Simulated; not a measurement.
# What Ca3GeO (Pm-3m) distorts into, part 2 of 3

Which phase does Ca3GeO (Pm-3m) fall into along its unstable mode, and how much energy does it gain?

DFT PBEsol, scalar-relativistic, plane waves, PAW; PAW set soft_1.

So far, highest frequency on the path or at a solved wavevector (cm⁻¹): step 2 (phonons on a q mesh) 423. Also lowest frequency on the path (cm⁻¹): step 2 -40.3.

### 4. The mode frozen in, largest atomic shift 0.22 Å

The atoms are moved along the unstable eigenvector, the largest shift by 0.22 Å, with the cell fixed.

input.yaml

```yaml
crystal:
  lattice:
    - [4.6696542731, 4.6696542731, 0.0]
    - [4.6696542731, 0.0, 4.6696542731]
    - [4.6696542731, 0.0, -4.6696542731]
  atoms:
    - { symbol: Ca, position: [0.5, -0.0235563478, -0.0235563478] }
    - { symbol: Ca, position: [0.5, 0.5235563478, 0.5235563478] }
    - { symbol: Ca, position: [0.5, 0.0235563478, 0.4764436522] }
    - { symbol: Ca, position: [0.5, 0.4764436522, 0.0235563478] }
    - { symbol: Ca, position: [0.0, 0.5, 0.0] }
    - { symbol: Ca, position: [0.0, 0.0, 0.5] }
    - { symbol: Ge, position: [0.0, 0.0, 0.0] }
    - { symbol: Ge, position: [0.0, 0.5, 0.5] }
    - { symbol: O, position: [0.5, 0.25, 0.75] }
    - { symbol: O, position: [0.5, 0.75, 0.25] }
kpoints:
  mp_grid: { grid: [8, 8, 8] }
hamiltonian:
  xc: pbesol
  pseudopotentials: { kind: paw, paw: { folder: soft_1 }, xc_functional: pbe }
scf:
  occupations: { method: methfessel_paxton, width: 0.2 }
output:
  forces: true
  stress: true
  eigenvalues: true
```

The run is started by

```sh
$ dft run input.yaml --threads 4 --pin off --max-ram 10240MiB --backend cpu --events-out ev --progress --plain --runs-dir out
```

Numbers of over 12 decimals in the logs are rounded to 6 here.

Log:

```text
[...]
Crystal: 10 atoms, lattice volume = 203.650 Å³
Basis set: ecut = 420 eV, 3943 PW (Γ), exchange–correlation on 90×90×90 points (8 copies of the dense FFT grid, shifted against one another)
Bands: 60, of which v1, the nominal top of the filled ones, is band 50 counted from 1 (49 counted from 0)
Symmetry: 16 space group operations
[...]
k-points: 59 of 512
[...]
k-point 0: bands = [... 46 lower, 7.8803, 9.3402, 9.3402, 9.3647, 9.3664, 9.3750, 10.1038, 10.1038, ... 6 higher]
  k-point 1: bands = [... 46 lower, 7.8498, 8.7951, 8.8281, 8.8486, 9.8340, 9.8366, 10.2822, 10.3126, ... 6 higher]
  k-point 2: bands = [... 46 lower, 7.8056, 8.0612, 8.3925, 8.4120, 10.1278, 10.1377, 10.6177, 10.7530, ... 6 higher]
  k-point 58: bands = [... 46 lower, 7.1504, 8.2586, 8.4882, 8.4882, 10.5334, 10.6783, 11.2612, 11.4697, ... 6 higher]
[key lines of the parts left out:]
SCF converged after 10 iterations
Free energy (F): -20402.339081 eV
Fermi energy:    9.355957 eV
P = ⅓ Tr σ = 0.0672 GPa (0.672 kbar)
```

Run time: 11 s. Hardware: 4 threads of Intel Xeon Platinum 8488C (Sapphire Rapids), shared host; peak memory 0.93 GiB.

Numbers from this step:

```yaml
pressure: 0.06724 GPa
energy_from_the_undistorted_cell: -1.232 meV/atom
```

The energy, extrapolated to zero smearing, is -1.23 meV/atom against the undistorted cell.

The run ends at a pressure of 0.07 GPa, with forces up to 0.0046 eV/Å.

### 5. Energy along the mode, all amplitudes (two of the runs are shown above)

An imaginary frequency means negative curvature, so the energy should fall and then rise again as anharmonic terms take over.

This step gave:

```yaml
depth_at_the_lowest_point_sampled: 1.232 meV/atom
largest_atomic_shift_at_that_point: 0.22 Å
```

Table of energy from the parent by largest atomic shift:

```tsv
largest atomic shift (Å)	energy from the parent (meV/atom)
0.000	0
0.040	-0.074
0.080	-0.281
0.140	-0.747
0.220	-1.23
0.320	-0.201
0.450	8.26
```

Displacement at unit largest shift by atom:

```tsv
atom	x (Å)	y (Å)	z (Å)	size
Ca1	-1.00	0.00	0.00	1.00
Ca2	1.00	0.00	0.00	1.00
Ca3	0.00	0.00	1.00	1.00
Ca4	0.00	0.00	-1.00	1.00
Ca5	0.00	0.00	0.00	0.00
Ca6	0.00	0.00	0.00	0.00
Ge7	0.00	0.00	0.00	0.00
Ge8	0.00	0.00	0.00	0.00
O9	0.00	0.00	0.00	0.00
O10	0.00	0.00	0.00	0.00
```

The lowest of the steps tried is at 0.22 Å, 1.23 meV/atom below the parent; the bottom of the well need not coincide with a step.

### 6. Relaxing from the distorted cell

Starting from the lowest point found, all atoms and the cell are let go, so that strain and other modes of the same symmetry can join in.

Changes to input.yaml since step 4:

```diff
@@ -27 +27,6 @@
   eigenvalues: true
+relax:
+  adjacent_minimum: "off"
+  f_tol: 0.002
+  max_steps: 120
+  cell: { stress_tol: 0.03 }
```

Log:

```text
[...]
Crystal: 10 atoms, lattice volume = 203.650 Å³
Basis set: ecut = 420 eV, 3943 PW (Γ), exchange–correlation on 90×90×90 points (8 copies of the dense FFT grid, shifted against one another)
Bands: 60, of which v1, the nominal top of the filled ones, is band 50 counted from 1 (49 counted from 0)
Symmetry: 16 space group operations
[...]
k-points: 59 of 512
[...]
SCF iter   1: F=—  HF=-20407.472950 eV  |F-HF|=—  |Δ(HF+E_count)|=         —  Δρ=1.11e-1  dr2=2.66e1  ethr=3.10e-3  ⟨swp⟩=10.4  Hψ=15788  notcnv=0
[...]
SCF iter  10: F=-20402.339081 eV  HF=-20402.339081 eV  |F-HF|=1.25e-8  |Δ(HF+E_count)|=   5.05e-7  S|Δr|=    0.00e0  Δρ=4.26e-6  dr2=3.76e-8  ethr=1.00e-10  ⟨swp⟩=11.6  Hψ=18437  notcnv=0
SCF 1 converged in 10 iterations: F = -20402.339081 eV  dr2 = 3.76e-8
[...]
relax step   1: F+E_penalty+E_count = -20402.33908135 eV  Δ(F+E_penalty+E_count) = +0.000e0 eV  max|allowed force component| = 4.634e-3 eV/Å  Δτ_max = 0.0000 Å  P = +0.067 GPa  Ω = 203.650 Å³  (10 SCF iters, dr2 threshold 1.00e-7 eV, accepted)
Crystal: 10 atoms, lattice volume = 203.894 Å³
Basis set: ecut = 420 eV, 3967 PW (Γ), exchange–correlation on 90×90×90 points (8 copies of the dense FFT grid, shifted against one another)
[...]
SCF iter   5: F=-20402.339643 eV  HF=-20402.339643 eV  |F-HF|=1.05e-7  |Δ(HF+E_count)|=   2.24e-7  S|Δr|=    0.00e0  Δρ=5.69e-6  dr2=1.58e-7  ethr=2.54e-10  ⟨swp⟩=4.0  Hψ=10487  notcnv=0
SCF 2 converged in 5 iterations: F = -20402.339643 eV  dr2 = 1.58e-7
relax step   2: F+E_penalty+E_count = -20402.33964258 eV  Δ(F+E_penalty+E_count) = -5.612e-4 eV  max|allowed force component| = 5.895e-3 eV/Å  Δτ_max = 0.0032 Å  P = -0.011 GPa  Ω = 203.894 Å³  energy of the carried Pulay correction = -1.090e-4 eV  (5 SCF iters, dr2 threshold 2.54e-7 eV, accepted)
Crystal: 10 atoms, lattice volume = 203.827 Å³
[...]
SCF iter   7: F=-20402.339767 eV  HF=-20402.339767 eV  |F-HF|=7.46e-10  |Δ(HF+E_count)|=   1.46e-9  S|Δr|=    0.00e0  Δρ=5.85e-7  dr2=1.16e-9  ethr=2.17e-12  ⟨swp⟩=4.0  Hψ=9961  notcnv=0
SCF 3 converged in 7 iterations: F = -20402.339767 eV  dr2 = 1.16e-9
relax step   3: F+E_penalty+E_count = -20402.33976664 eV  Δ(F+E_penalty+E_count) = -1.241e-4 eV  max|allowed force component| = 4.648e-3 eV/Å  Δτ_max = 0.0043 Å  P = +0.012 GPa  Ω = 203.827 Å³  energy of the carried Pulay correction = -7.912e-5 eV  (7 SCF iters, dr2 threshold 2.17e-9 eV, accepted)
[...]
relax step   4: F+E_penalty+E_count = -20402.33953900 eV  Δ(F+E_penalty+E_count) = +2.276e-4 eV  max|allowed force component| = 9.106e-3 eV/Å  Δτ_max = 0.0271 Å  P = +0.010 GPa  Ω = 203.900 Å³  energy of the carried Pulay correction = -1.115e-4 eV  (9 SCF iters, dr2 threshold 1.35e-9 eV, rejected (line search))
[...]
relax step   5: F+E_penalty+E_count = -20402.33983857 eV  Δ(F+E_penalty+E_count) = -7.192e-5 eV  max|allowed force component| = 8.498e-4 eV/Å  Δτ_max = 0.0085 Å  P = +0.001 GPa  Ω = 203.882 Å³  energy of the carried Pulay correction = -1.036e-4 eV  (10 SCF iters, accepted)
[...]
relax step   6: F+E_penalty+E_count = -20402.33983860 eV  Δ(F+E_penalty+E_count) = -3.703e-8 eV  max|allowed force component| = 5.933e-5 eV/Å  Δτ_max = 0.0020 Å  P = -0.000 GPa  Ω = 203.889 Å³  energy of the carried Pulay correction = -1.067e-4 eV  (8 SCF iters, accepted)
[...]
SCF iter   4: F=-20402.339940 eV  HF=-20402.339940 eV  |F-HF|=3.64e-12  |Δ(HF+E_count)|=  4.73e-10  S|Δr|=    0.00e0  Δρ=1.49e-7  dr2=2.94e-11  ethr=1.00e-12  ⟨swp⟩=3.4  Hψ=12271  notcnv=0
SCF 7 converged in 4 iterations: F = -20402.339940 eV  dr2 = 2.94e-11
relax step   7: F+E_penalty+E_count = -20402.33993964 eV  Δ(F+E_penalty+E_count) = -1.010e-4 eV  max|allowed force component| = 5.860e-5 eV/Å  Δτ_max = 0.0000 Å  P = +0.001 GPa  Ω = 203.889 Å³  stress off target by 4.08e-3 GPa  SCF on the basis re-selected at this cell (its energy is not comparable with the rows above)  (4 SCF iters)
basis re-selected at this cell: Δ(F+E_penalty+E_count) = -1.010e-4 eV, ΔP = +0.001 GPa vs the last step (what re-selecting the basis moved, of the pressure what is left beyond the Pulay correction that the steps carried, after the strain that the cell walked since its last selection, with what the two solves' SCF thresholds leave and, on support functions, any second-order correction that the steps lacked; it is no m [...]
SCF converged after 4 iterations
[...]
Free energy (F): -20402.339940 eV
[...]
Internal energy: -20402.340583 eV  (E = F + TS)
E sigma→0 (E₀):  -20402.340100 eV
Entropy (-TS):   0.000643 eV (0.064 meV/atom)
Fermi energy:    9.338390 eV
[...]
--- Forces (eV/Å), atoms counted from 1 ---
  atom   1  Ca     0.00005860     0.00000000     0.00000000
  atom   2  Ca    -0.00005860    -0.00000000    -0.00000000
  atom   3  Ca     0.00000000     0.00000000    -0.00005860
  atom   4  Ca     0.00000000    -0.00000000     0.00005860
  atom   5  Ca     0.00000000     0.00000000    -0.00000000
  atom   6  Ca     0.00000000    -0.00000000     0.00000000
  atom   7  Ge    -0.00000000    -0.00000000     0.00000000
  atom   8  Ge    -0.00000000     0.00000000    -0.00000000
  atom   9  O      0.00000000     0.00000000     0.00000000
  atom  10  O      0.00000000     0.00000000     0.00000000
  max |Σ_I F_I| component: 6.51e-18 eV/Å
--- Stress (GPa, compression-positive) ---
       -0.000465      -0.000000       0.000000
       -0.000000       0.004082       0.000000
        0.000000       0.000000      -0.000465
  P = ⅓ Tr σ = 0.0011 GPa (0.011 kbar)
--- Band table (eV; the first three rows and the last of 59) ---
  k-point 0: bands = [... 46 lower, 7.8679, 9.3200, 9.3207, 9.3207, 9.3574, 9.3647, 10.1019, 10.1019, ... 6 higher]
  k-point 1: bands = [... 46 lower, 7.8355, 8.7710, 8.8177, 8.8284, 9.8097, 9.8316, 10.2738, 10.3050, ... 6 higher]
  k-point 2: bands = [... 46 lower, 7.7905, 8.0461, 8.3825, 8.3920, 10.1128, 10.1343, 10.6001, 10.7373, ... 6 higher]
  k-point 58: bands = [... 46 lower, 7.1434, 8.2249, 8.4889, 8.4889, 10.5204, 10.6876, 11.2612, 11.4394, ... 6 higher]
--- Relaxed structure (6 steps of the walk, 5 accepted, 1 SCFs on fresh bases) ---
  F+E_penalty+E_count = -20402.33993964 eV   max|allowed force component| = 5.860e-5 eV/Å   (the final SCF, on the basis selected at the relaxed cell)
  cell:  # Å, volume = 203.8892 Å³
    - [4.665221, 4.684031, 0.0]
    - [4.665221, 0, 4.665221]
    - [4.665221, 0, -4.665221]
  atoms:
    - { symbol: Ca, position: [0.5, -0.025483, -0.025483] }
    - { symbol: Ca, position: [0.5, 0.525483, 0.525483] }
    - { symbol: Ca, position: [0.5, 0.025483, 0.474517] }
    - { symbol: Ca, position: [0.5, 0.474517, 0.025483] }
    - { symbol: Ca, position: [0, 0.500000, 0.0] }
    - { symbol: Ca, position: [0, 0.0, 0.500000] }
    - { symbol: Ge, position: [0, 0, 0] }
    - { symbol: Ge, position: [0, 0.500000, 0.500000] }
    - { symbol: O, position: [0.5, 0.25, 0.75] }
    - { symbol: O, position: [0.5, 0.75, 0.25] }
```

Elapsed: 60 s, on 4 threads; peak memory 0.98 GiB; 3.9 min of CPU time.

Relaxation path:

```tsv
step	energy less that of the first step (eV)	largest force component (eV/Å)	pressure (GPa)	volume (Å³)
1	0.0000	0.0046	0.07	203.65
2	-0.0006	0.0059	-0.01	203.89
3	-0.0007	0.0046	0.01	203.83
4	-0.0005	0.0091	0.01	203.90
5	-0.0008	0.0008	0.00	203.88
6	-0.0008	0.0001	0.00	203.89
7*	-0.0009	0.0001	0.00	203.89
```

Relaxation steps marked * repeat the geometry before them on a plane-wave basis chosen anew for their cell, so energy and pressure can jump there. Relaxation step 4 was tried and not accepted.

The run keeps the 16 symmetry operations that it works with, so distortions that break them were not tested.

```tsv
conventional cell, symmetrised	before	after	change
a (Å)	6.604	6.598	-0.1 %
b (Å)	6.604	6.598	-0.1 %
c (Å)	9.339	9.368	+0.3 %
volume (Å³/atom)	20.36	20.39	+0.1 %
```

The atoms that moved most (Å, as changes of fractional coordinates times the final cell):

```tsv
atom	dx	dy	dz	length
Ca2	0.018	0.000	0.000	0.018
Ca1	-0.018	0.000	0.000	0.018
Ca3	0.000	0.000	0.018	0.018
Ca4	0.000	0.000	-0.018	0.018
```

Numbers from this step:

| Quantity | Value |
| --- | --- |
| pressure | 0.001051 GPa |
| volume per atom | 20.39 Å³ |
| gap on the k-mesh | 0.03662 eV |

The distorted start has space group I4/mcm; the relaxation ends in I4/mcm.

### 7. The new phase in its own primitive cell

The relaxed structure is symmetrised, reduced to its primitive cell and relaxed tightly, as its phonons need.

input.yaml, the sections that differ from step 6:

```yaml
crystal:
  lattice:
    - [-3.2988093533, 3.2988093533, 4.6840306893]
    - [3.2988093533, -3.2988093533, 4.6840306893]
    - [3.2988093533, 3.2988093533, -4.6840306893]
  atoms:
    - { symbol: Ca, position: [0.7754826536, 0.2754826536, 0.0509653072] }
    - { symbol: Ca, position: [0.2245173464, 0.7245173464, 0.9490346928] }
    - { symbol: Ca, position: [0.2754826536, 0.2245173464, 0.5] }
    - { symbol: Ca, position: [0.7245173464, 0.7754826536, 0.5] }
    - { symbol: Ca, position: [0.75, 0.75, 0.0] }
    - { symbol: Ca, position: [0.25, 0.25, 0.0] }
    - { symbol: Ge, position: [0.75, 0.25, 0.5] }
    - { symbol: Ge, position: [0.25, 0.75, 0.5] }
    - { symbol: O, position: [0.0, 0.0, 0.0] }
    - { symbol: O, position: [0.5, 0.5, 0.0] }
relax:
  adjacent_minimum: "off"
  f_tol: 0.001
  max_steps: 60
  cell: { stress_tol: 0.01 }
# kpoints, hamiltonian, scf, output: as in step 6
```

Log:

```text
[...]
Crystal: 10 atoms, lattice volume = 203.889 Å³
Basis set: ecut = 420 eV, 3967 PW (Γ), exchange–correlation on 90×90×90 points (8 copies of the dense FFT grid, shifted against one another)
Bands: 60, of which v1, the nominal top of the filled ones, is band 50 counted from 1 (49 counted from 0)
Symmetry: 16 space group operations
[...]
k-points: 59 of 512
[...]
- { symbol: Ca, position: [0.275483, 0.224517, 0.500000] }
    - { symbol: Ca, position: [0.724517, 0.775483, 0.5] }
    - { symbol: Ca, position: [0.750000, 0.750000, 0.0] }
    - { symbol: Ca, position: [0.250000, 0.250000, 0.0] }
    - { symbol: Ge, position: [0.75, 0.250000, 0.500000] }
    - { symbol: Ge, position: [0.250000, 0.75, 0.500000] }
    - { symbol: O, position: [0.0, 0.0, 0.0] }
    - { symbol: O, position: [0.500000, 0.500000, 0.0] }
[key lines of the parts left out:]
SCF converged after 6 iterations
Free energy (F): -20402.339940 eV
Fermi energy:    9.338390 eV
P = ⅓ Tr σ = 0.0011 GPa (0.011 kbar)
```

Elapsed: 18 s, on 4 threads; peak memory 0.96 GiB; 71 s of CPU time.

Little changed from the start: no atom moved by 0.005 Å and no cell edge by 0.1 %.

This step gave:

```
gap on the k-mesh  : 0.03663 eV
direct gap on mesh : 0.03663 eV
```

The largest force component left is 0.042 meV/Å and the pressure is 0.001 GPa, within the tolerances set. The cell now holds 20.39 Å³/atom.

(Part 2 of 3 ends here.)

[Logs are printed without paths, hosts, clocks, repeated set-up lines and the standing remarks that a program may print on its own settings, such as how far it seeks lower states.]

[Hosts, paths, dates, database ids (printed as entryN), source tags and the programs' standing remarks are cut or masked in the printed files.]
